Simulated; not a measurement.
Computed results, one entry a study.

```cif
data_sr
_symmetry_space_group_name_H-M 'Fm-3m'
_symmetry_Int_Tables_number 225
_cell_length_a 6.0302
_cell_length_b 6.0302
_cell_length_c 6.0302
_cell_angle_alpha 90.000
_cell_angle_beta 90.000
_cell_angle_gamma 90.000
_cell_volume 219.28
loop_
_atom_site_label
_atom_site_type_symbol
_atom_site_symmetry_multiplicity
_atom_site_Wyckoff_symbol
_atom_site_fract_x
_atom_site_fract_y
_atom_site_fract_z
_atom_site_occupancy
Sr1 Sr 4 a 0.00000 0.00000 0.00000 1
_calc_subject 'Sr (Fm-3m, 1 atom in the cell): from the cell to its phonons'
_calc_method 'DFT PBE, scalar-relativistic, plane waves, PAW'
_calc_program 'unnamed code'
_calc_settings_of_one_run 'cutoff 420 eV, 12×12×12 k-mesh, 4×4×4 q-mesh, Methfessel-Paxton occupations, smearing width 0.2 eV'
_calc_cost '4 runs, 77 s in all on 4 threads of Arm Neoverse V2, shared host (the runs of this entry)'
_calc_notes 'The program’s warnings: eigensolver not converged. With no gap, or one that is small against the smearing, the frequencies hang on the k mesh and the smearing, most of all near Kohn anomalies. A phonon run warned that its eigensolver left some bands unconverged in a pass. These are harmonic frequencies at zero temperature: anharmonic shifts, linewidths and thermal expansion are left out.'
_calc_space_group_after_relaxation_within_0p01_a 'Fm-3m'
_calc_volume_per_atom '54.8 Å³'
_calc_electronic_character 'no gap on this mesh'
_calc_lowest_mode_on_the_q_mesh_acoustic_modes_at_gamma_apart '32.5 cm⁻¹'
_calc_highest_frequency_on_the_path_or_at_a_solved_wavevector '103 cm⁻¹'
_calc_zero_point_energy_per_atom '12.8 meV'
_calc_heat_capacity_at_300_k '24.7 J/(mol atoms K)'
_calc_vibrational_entropy_at_300_k '54.1 J/(mol atoms K)'
_calc_debye_temperature_second_moment '132 K'
_calc_imaginary_modes_on_the_4x4x4_q_mesh 'none'
```

[Logs are printed without paths, hosts, clocks, repeated set-up lines and the standing remarks that a program may print on its own settings, such as how far it seeks lower states.]

[Hosts, paths, dates, database ids (printed as entryN), source tags and the programs' standing remarks are cut or masked in the printed files.]
